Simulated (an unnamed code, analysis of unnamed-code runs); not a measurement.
**Migration in LiPF6 (R-3): Li_i by the interstitialcy path, charge +1**

Wanted: path and barrier of a jump of Li in LiPF6 (R-3) at charge +1. The case: Li_i by the interstitialcy path, in a cell of 64 host atoms with 1 Li put in.

Method: plane-wave PAW DFT, r2SCAN; nudged elastic band between two relaxed defect structures at fixed charge in a uniform background, in the unnamed code.

**1. Set-up**

The cell holds 65 atoms: 9 Li, 8 P and 48 F. Its edges and angles: a = 10.112 Å, b = 10.112 Å, c = 10.112 Å, α = 57.2°, β = 57.2°, γ = 57.2°. It derives from LiPF6 (space group R-3). Nearest the centre at fractional (0.325, 0.575, 0.325): Li17 at 1.41 Å, Li65 at 1.41 Å, F20 at 1.48 Å, F24 at 1.49 Å, F23 at 2.15 Å, F11 at 2.47 Å, F38 at 2.48 Å, P58 at 2.71 Å. The cell carries charge +1.

The cell's shortest repeat is 9.7 Å.

**2. Relaxation of the start point, charge +1**

The ends come first: from an unrelaxed start the top is counted from too high an energy, and the barrier comes out too low. Small random displacements break the symmetry of the ideal sites, so that the defect can distort if it gains by it. The charge of +1 is set by the electron count, and a uniform background keeps the cell neutral.

Input file qp1.start/input.yaml:

```yaml
crystal:
  lattice:
    - [4.84217186, 2.79562926, 8.42567687]
    - [-4.84217186, 2.79562926, 8.42567687]
    - [0.0, -5.59125843, 8.42567691]
  atoms:
    - { symbol: Li, position: [0.25, 0.25, 0.25] }
    - { symbol: P, position: [0.0, 0.0, 0.0] }
    - { symbol: F, position: [0.33917975, 0.44130876, 0.10884832] }
    - { symbol: F, position: [0.44130876, 0.10884832, 0.33917975] }
    - { symbol: F, position: [0.10884832, 0.33917975, 0.44130876] }
    - { symbol: F, position: [0.05869124, 0.39115168, 0.16082025] }
    - { symbol: F, position: [0.39115168, 0.16082025, 0.05869124] }
    - { symbol: F, position: [0.16082025, 0.05869124, 0.39115168] }
    - { symbol: Li, position: [0.25, 0.25, 0.75] }
    - { symbol: P, position: [0.0, 0.0, 0.5] }
    - { symbol: F, position: [0.33917975, 0.44130876, 0.60884832] }
    - { symbol: F, position: [0.44130876, 0.10884832, 0.83917975] }
    - { symbol: F, position: [0.10884832, 0.33917975, 0.94130876] }
    - { symbol: F, position: [0.05869124, 0.39115168, 0.66082025] }
    - { symbol: F, position: [0.39115168, 0.16082025, 0.55869124] }
    - { symbol: F, position: [0.16082025, 0.05869124, 0.89115168] }
    - { symbol: Li, position: [0.25, 0.75, 0.25] }
    - { symbol: P, position: [0.0, 0.5, 0.0] }
    - { symbol: F, position: [0.33917975, 0.94130876, 0.10884832] }
    - { symbol: F, position: [0.44130876, 0.60884832, 0.33917975] }
    - { symbol: F, position: [0.10884832, 0.83917975, 0.44130876] }
    - { symbol: F, position: [0.05869124, 0.89115168, 0.16082025] }
    - { symbol: F, position: [0.39115168, 0.66082025, 0.05869124] }
    - { symbol: F, position: [0.16082025, 0.55869124, 0.39115168] }
    - { symbol: Li, position: [0.25, 0.75, 0.75] }
    - { symbol: P, position: [0.0, 0.5, 0.5] }
    - { symbol: F, position: [0.33917975, 0.94130876, 0.60884832] }
    - { symbol: F, position: [0.44130876, 0.60884832, 0.83917975] }
    - { symbol: F, position: [0.10884832, 0.83917975, 0.94130876] }
    - { symbol: F, position: [0.05869124, 0.89115168, 0.66082025] }
    - { symbol: F, position: [0.39115168, 0.66082025, 0.55869124] }
    - { symbol: F, position: [0.16082025, 0.55869124, 0.89115168] }
    - { symbol: Li, position: [0.75, 0.25, 0.25] }
    - { symbol: P, position: [0.5, 0.0, 0.0] }
    - { symbol: F, position: [0.83917975, 0.44130876, 0.10884832] }
    - { symbol: F, position: [0.94130876, 0.10884832, 0.33917975] }
    - { symbol: F, position: [0.60884832, 0.33917975, 0.44130876] }
    - { symbol: F, position: [0.55869124, 0.39115168, 0.16082025] }
    - { symbol: F, position: [0.89115168, 0.16082025, 0.05869124] }
    - { symbol: F, position: [0.66082025, 0.05869124, 0.39115168] }
    - { symbol: Li, position: [0.75, 0.25, 0.75] }
    - { symbol: P, position: [0.5, 0.0, 0.5] }
    - { symbol: F, position: [0.83917975, 0.44130876, 0.60884832] }
    - { symbol: F, position: [0.94130876, 0.10884832, 0.83917975] }
    - { symbol: F, position: [0.60884832, 0.33917975, 0.94130876] }
    - { symbol: F, position: [0.55869124, 0.39115168, 0.66082025] }
    - { symbol: F, position: [0.89115168, 0.16082025, 0.55869124] }
    - { symbol: F, position: [0.66082025, 0.05869124, 0.89115168] }
    - { symbol: Li, position: [0.75, 0.75, 0.25] }
    - { symbol: P, position: [0.5, 0.5, 0.0] }
    - { symbol: F, position: [0.83917975, 0.94130876, 0.10884832] }
    - { symbol: F, position: [0.94130876, 0.60884832, 0.33917975] }
    - { symbol: F, position: [0.60884832, 0.83917975, 0.44130876] }
    - { symbol: F, position: [0.55869124, 0.89115168, 0.16082025] }
    - { symbol: F, position: [0.89115168, 0.66082025, 0.05869124] }
    - { symbol: F, position: [0.66082025, 0.55869124, 0.39115168] }
    - { symbol: Li, position: [0.75, 0.75, 0.75] }
    - { symbol: P, position: [0.5, 0.5, 0.5] }
    - { symbol: F, position: [0.83917975, 0.94130876, 0.60884832] }
    - { symbol: F, position: [0.94130876, 0.60884832, 0.83917975] }
    - { symbol: F, position: [0.60884832, 0.83917975, 0.94130876] }
    - { symbol: F, position: [0.55869124, 0.89115168, 0.66082025] }
    - { symbol: F, position: [0.89115168, 0.66082025, 0.55869124] }
    - { symbol: F, position: [0.66082025, 0.55869124, 0.89115168] }
    - { symbol: Li, position: [0.400086, 0.400086, 0.400086] }
total_charge: 1
basis:
  ecutwfc: 500
  xc_grid: 2
hamiltonian:
  xc: r2scan
kpoints:
  mp_grid: { grid: [1, 1, 1], shift: [0.25, 0.25, 0.25] }
scf:
  occupations: { method: fixed }
  max_iter: 100
output:
  forces: true
relax:
  f_tol: 0.015
  max_steps: 70
  random_displacement: { amplitude: 0.03, seed: 1923 }
```

Run with:

```
> dft run input.yaml --threads 8 --pin off --max-ram 14131MiB --backend cpu --events-out ev --progress --plain --runs-dir out
```

Numbers of over 12 decimals in the logs are rounded to 6 here.

Output:

```text
[... repeated set-up lines and file paths are left out, and long positions are rounded to six places ...]
The last accepted step is kept in <dir> (removed where the run ends without a failure and the disk answers)
Engine: dft, aarch64-unknown-linux-gnu
Pseudopotentials: kind: paw
Pseudopotential: Li, paw, valence charge 3, recommended cutoff 500 eV (meta_gga), Li.paw
Pseudopotential: P, paw, valence charge 5, recommended cutoff 500 eV (meta_gga), P.paw
Pseudopotential: F, paw, valence charge 7, recommended cutoff 500 eV (meta_gga), F.paw
Functional definition: r2SCAN
  parameter k0 = 0.174
  parameter k1 = 0.065
  parameter a1 = 4.9479
  exchange = r2scan_x(k0 = k0, k1 = k1, a1 = a1)
  correlation = r2scan_c
Crystal: 65 atoms, lattice volume = 684.346 Å³
Basis set: ecut = 500 eV, 17359 PW (Γ), exchange–correlation on 150×150×150 points (8 copies of the dense FFT grid, shifted against one another)
Bands: 266, of which v1, the nominal top of the filled ones, is band 201 counted from 1 (200 counted from 0)
Symmetry: 1 space group operations
k-points: 1
Non-local potential: Li, projectors of the file, l = 0: 3, l = 1: 2, l = 2: 1
Non-local potential: P, projectors of the file, l = 0: 2, l = 1: 2, l = 2: 2
Non-local potential: F, projectors of the file, l = 0: 2, l = 1: 2, l = 2: 1
PAW form: soft (Blöchl's): semilocal exchange-correlation on the pseudo side does not see the compensation charge
PAW frozen core: P, regenerated for the run's functional (the file was generated under x = pbe(κ = 0.804, μ = 0.219515), c = pbe(β = 0.066725))
PAW frozen core: F, regenerated for the run's functional (the file was generated under x = pbe(κ = 0.804, μ = 0.219515), c = pbe(β = 0.066725))
PAW one-centre angular grid: Li, 302 points (default); XC on 327 of its mesh's 2665 points in the sphere
PAW one-centre angular grid: P, 302 points (default); XC on 160 Gauss nodes
PAW one-centre angular grid: F, 302 points (default); XC on 160 Gauss nodes
Initial density: superposition of atomic densities (neutral atoms scaled as one to the charged cell's electrons: chi_scale 0, normalization atom), corrected by the library's trained network
Initial wavefunctions: pseudopotential atomic-orbital guess
Functional: x = r2scan, c = r2scan; τ floored in thin density (d = 2e-4 eV/Å³)
SCF iter   1: F=—  HF=-46842.354426 eV  |F-HF|=—  |Δ(HF+E_count)|=         —  Δρ=1.43e-2  dr2=1.14e0  dr2_τ=3.51e0  ethr=1.77e-3  ⟨swp⟩=6.0  Hψ=980  notcnv=0  defer=63
preconditioner: auto → Resta (q_TF=auto, 2.497 Å⁻¹)  ε∞=2.5  [insulator: Δε(μ)=8.822 eV  Ē_g=22.633 eV  n_scr=174 (ndim 8)  ℏωp=27.8 eV  f_vac=0.137  ε∞_Penn≈2.5]
SCF iter   2: F=—  HF=-46843.573791 eV  |F-HF|=—  |Δ(HF+E_count)|=    1.22e0  Δρ=5.07e-3  dr2=8.93e-2  dr2_τ=2.20e-2  ethr=2.85e-4  ⟨swp⟩=3.0  Hψ=464  notcnv=0  defer=63
SCF iter   3: F=—  HF=-46843.583749 eV  |F-HF|=—  |Δ(HF+E_count)|=   9.96e-3  Δρ=2.13e-3  dr2=1.31e-2  dr2_τ=2.38e-3  ethr=2.22e-5  ⟨swp⟩=3.0  Hψ=353  notcnv=0  defer=57
automatic band count: iteration 3 solves 260 bands in place of 266: the levels show a gap, and the empty bands left out lie too high to hold charge; the band table lists the bands solved (type scf.n_extra_bands for more)
SCF iter   4: F=—  HF=-46843.584471 eV  |F-HF|=—  |Δ(HF+E_count)|=   7.22e-4  Δρ=2.90e-4  dr2=3.17e-4  dr2_τ=7.46e-5  ethr=3.26e-6  ⟨swp⟩=3.0  Hψ=363  notcnv=0  defer=57
SCF iter   5: F=—  HF=-46843.584779 eV  |F-HF|=—  |Δ(HF+E_count)|=   3.08e-4  Δρ=1.22e-4  dr2=5.68e-5  dr2_τ=6.63e-6  ethr=7.89e-8  ⟨swp⟩=2.0  Hψ=452  notcnv=0  defer=57
SCF iter   6: F=-46843.584778 eV  HF=-46843.584775 eV  |F-HF|=2.35e-6  |Δ(HF+E_count)|=   3.54e-6  Δρ=3.19e-5  dr2=4.24e-6  dr2_τ=7.16e-7  ethr=1.40e-9  ⟨swp⟩=4.0  Hψ=933  notcnv=0
SCF 1 converged in 6 iterations: F = -46843.584778 eV  dr2 = 4.24e-6
  greatest PAW one-centre occupation: 0.999 electrons in one spin orbital (limit 2), on the Li atom at site 0 (counted from 0), in its partial waves of l = 0
relax step   1: F+E_penalty+E_count = -46843.58477759 eV  Δ(F+E_penalty+E_count) = +0.000e0 eV  max|allowed force component| = 4.714e0 eV/Å  Δτ_max = 0.0000 Å  (6 SCF iters, dr2 threshold 5.63e-6 eV, accepted)
[... the SCF cycles and remarks between the steps are left out from here to the last step ...]
relax step   2: F+E_penalty+E_count = -46844.24076449 eV  Δ(F+E_penalty+E_count) = -6.560e-1 eV  max|allowed force component| = 3.204e0 eV/Å  Δτ_max = 0.0701 Å  (5 SCF iters, dr2 threshold 1.00e-4 eV, accepted)
relax step   3: F+E_penalty+E_count = -46844.88351442 eV  Δ(F+E_penalty+E_count) = -6.427e-1 eV  max|allowed force component| = 2.774e-1 eV/Å  Δτ_max = 0.1346 Å  (6 SCF iters, dr2 threshold 1.00e-4 eV, accepted)
relax step   4: F+E_penalty+E_count = -46844.90956190 eV  Δ(F+E_penalty+E_count) = -2.605e-2 eV  max|allowed force component| = 3.776e-1 eV/Å  Δτ_max = 0.0663 Å  (6 SCF iters, dr2 threshold 4.81e-6 eV, accepted)
relax step   5: F+E_penalty+E_count = -46844.91638553 eV  Δ(F+E_penalty+E_count) = -6.824e-3 eV  max|allowed force component| = 6.764e-2 eV/Å  Δτ_max = 0.0473 Å  (5 SCF iters, dr2 threshold 8.91e-6 eV, accepted)
relax step   6: F+E_penalty+E_count = -46844.91669165 eV  Δ(F+E_penalty+E_count) = -3.061e-4 eV  max|allowed force component| = 4.692e-2 eV/Å  Δτ_max = 0.0139 Å  (6 SCF iters, dr2 threshold 2.86e-7 eV, accepted)
SCF iter   1: F=—  HF=-46844.913194 eV  |F-HF|=—  |Δ(HF+E_count)|=         —  Δρ=5.88e-4  dr2=5.86e-4  dr2_τ=2.02e-2  ethr=1.36e-6  ⟨swp⟩=3.0  Hψ=505  notcnv=0  defer=57
automatic band count: iteration 1 solves 260 bands in place of 266: the levels show a gap, and the empty bands left out lie too high to hold charge; the band table lists the bands solved (type scf.n_extra_bands for more)
SCF iter   2: F=—  HF=-46844.916992 eV  |F-HF|=—  |Δ(HF+E_count)|=   3.80e-3  Δρ=3.11e-4  dr2=1.92e-4  dr2_τ=3.42e-5  ethr=1.46e-7  ⟨swp⟩=2.0  Hψ=471  notcnv=0  defer=57
SCF iter   3: F=—  HF=-46844.917012 eV  |F-HF|=—  |Δ(HF+E_count)|=   2.05e-5  Δρ=9.86e-5  dr2=3.07e-5  dr2_τ=6.20e-6  ethr=4.78e-8  ⟨swp⟩=2.0  Hψ=395  notcnv=0  defer=57
SCF iter   4: F=—  HF=-46844.917148 eV  |F-HF|=—  |Δ(HF+E_count)|=   1.36e-4  Δρ=3.32e-5  dr2=2.68e-6  dr2_τ=5.28e-7  ethr=7.65e-9  ⟨swp⟩=2.0  Hψ=451  notcnv=0  defer=53
SCF iter   5: F=—  HF=-46844.917150 eV  |F-HF|=—  |Δ(HF+E_count)|=   1.10e-6  Δρ=1.32e-5  dr2=5.46e-7  dr2_τ=7.09e-8  ethr=6.67e-10  ⟨swp⟩=2.0  Hψ=340  notcnv=0  defer=53
SCF iter   6: F=-46844.917150 eV  HF=-46844.917150 eV  |F-HF|=4.07e-9  |Δ(HF+E_count)|=   1.68e-7  Δρ=2.04e-6  dr2=1.41e-8  dr2_τ=1.26e-9  ethr=2.49e-11  ⟨swp⟩=3.0  Hψ=901  notcnv=0
SCF 7 converged in 6 iterations: F = -46844.917150 eV  dr2 = 1.41e-8
relax step   7: F+E_penalty+E_count = -46844.91714971 eV  Δ(F+E_penalty+E_count) = -4.581e-4 eV  max|allowed force component| = 3.931e-3 eV/Å  Δτ_max = 0.0067 Å  (6 SCF iters, accepted)
SCF converged after 6 iterations
the last check of whether an eigenvalue changes by more than its tolerance under the output density was not made (final_scf_spared)
Free energy (F): -46844.917150 eV
Harris-Foulkes:  -46844.917150 eV  (|F-HF|=4.07e-9)
Internal energy: -46844.917150 eV  (E = F + TS)
E sigma→0 (E₀):  -46844.917150 eV
Fermi energy:    -0.189781 eV
--- Per-component energies (eV) ---
  E_band       = -3801.925284
  E_kinetic    = 10882.910716
  E_local      = -33059.350838  (includes V_loc(G=0)·N_el)
  E_nonlocal   = 3407.007066
  E_hartree    = 12167.445308
  E_xc         = -4380.874667
  E_vxc        = -6267.050177  (∫ρ·V_xc dr)
  E_paw        = -14555.802320  (= ΣΔE_a)
  E_vpaw       = -3550.705234  (= ΣTr[D̂ρ^β])
  E_aug_tail   = 0.047290  (compensation charges beyond the density's cutoff)
  E_vtau       = 450.330481  (kinetic-family band-sum trace: ∫τ·v_τ [+ j·A + Jᵃ·Aᵃ] dr)
  E_ewald      = -21304.066174
  E_core_change = -2.233530  (= ΣΔE_core)
  E_smearing   = -0.000000  (= −TS)
  E_closure    = 0.000000  (closes the sum)
  E_deformation_potential = 11.338625  (in the stress; not in F)
  Σ components = -46844.917150   (vs F -46844.917150, Δ=0.00e0)
--- Forces (eV/Å), atoms counted from 1 ---
  atom   1  Li    -0.00001778     0.00005776    -0.00139961
  atom   2  P      0.00003799    -0.00010261     0.00001219
  [... 8 atoms left out ...]
  atom  11  F      0.00035085    -0.00108608     0.00039827
  [... 5 atoms left out ...]
  atom  17  Li    -0.00121271     0.00038727     0.00137299
  [... 2 atoms left out ...]
  atom  20  F     -0.00110222     0.00040561     0.00037355
  atom  21  F      0.00064662    -0.00025337    -0.00053286
  [... 1 atom left out ...]
  atom  23  F      0.00017869    -0.00041126    -0.00035629
  atom  24  F      0.00110351     0.00128279     0.00173657
  [... 12 atoms left out ...]
  atom  37  F      0.00088866     0.00082018     0.00042945
  atom  38  F      0.00056181    -0.00143964     0.00170319
  [... 19 atoms left out ...]
  atom  58  P     -0.00027146    -0.00022157    -0.00248098
  [... 6 atoms left out ...]
  atom  65  Li     0.00014061    -0.00015518     0.00086298
  max |Σ_I F_I| component: 1.25e-3 eV/Å
--- Relaxed structure (7 steps of the walk, 7 accepted, 0 SCFs on fresh bases) ---
  F+E_penalty+E_count = -46844.91714971 eV   max|allowed force component| = 3.931e-3 eV/Å
  atoms:
    - { symbol: Li, position: [0.246593, 0.245763, 0.246407] }
    - { symbol: P, position: [-0.000525, -0.001363, -0.000717] }
    [... 8 atoms left out ...]
    - { symbol: F, position: [0.340126, 0.437637, 0.606412] }
    [... 5 atoms left out ...]
    - { symbol: Li, position: [0.239471, 0.774995, 0.241660] }
    [... 2 atoms left out ...]
    - { symbol: F, position: [0.438478, 0.605753, 0.339934] }
    - { symbol: F, position: [0.111183, 0.836265, 0.444010] }
    [... 1 atom left out ...]
    - { symbol: F, position: [0.388632, 0.661037, 0.060974] }
    - { symbol: F, position: [0.168728, 0.552747, 0.391873] }
    [... 12 atoms left out ...]
    - { symbol: F, position: [0.606602, 0.339280, 0.438292] }
    - { symbol: F, position: [0.553568, 0.391226, 0.168548] }
    [... 19 atoms left out ...]
    - { symbol: P, position: [0.501149, 0.500305, 0.500956] }
    [... 6 atoms left out ...]
    - { symbol: Li, position: [0.391833, 0.391006, 0.391642] }
```

Elapsed: 34 s, on 8 threads of Arm Neoverse V2, shared host; peak memory 1.6 GiB.

Step by step:

```csv
step,energy less that of the first step (eV),largest force component (eV/Å)
1,0.0000,4.7141
2,-0.6560,3.2035
3,-1.2987,0.2773
4,-1.3248,0.3776
5,-1.3316,0.0676
6,-1.3319,0.0469
7,-1.3324,0.0039
```

The atoms that moved most (Å, from the sites as typed, ahead of the random displacement, the mean shift of all atoms taken out):

```csv
atom,dx,dy,dz,length
Li65,0.000,0.000,-0.219,0.219
Li33,0.165,0.108,0.050,0.203
Li9,0.012,-0.197,0.050,0.203
Li17,-0.176,0.088,0.050,0.203
Li1,0.000,0.000,-0.096,0.096
F15,-0.034,0.053,0.021,0.067
F38,-0.029,-0.056,0.021,0.067
F24,0.063,0.003,0.021,0.067
```

Neighbours of Li65 at the end:

```csv
atom,distance (Å)
F38,1.941
F24,1.941
F15,1.941
F20,2.196
F11,2.197
F37,2.197
P58,2.763
F5,2.904
F4,2.904
F3,2.904
F23,2.962
F14,2.962
F40,2.962
```

Read from the output:

```
free energy                                                                                       : -46844.9171 eV
r.m.s. move of the farther half of the atoms                                                      : 0.03566 Å
largest move from the ideal geometry of this structure, a common shift of the far atoms taken out : 0.2216 Å
```

The relaxation gained 1.332 eV and ended with a largest force component of 0.0039 eV/Å.

(Part 1 of 5 ends here.)

[Logs are printed without paths, hosts, clocks, repeated set-up lines and the standing remarks that a program may print on its own settings, such as how far it seeks lower states.]

[Hosts, paths, dates, database ids (printed as entryN), source tags and the programs' standing remarks are cut or masked in the printed files.]
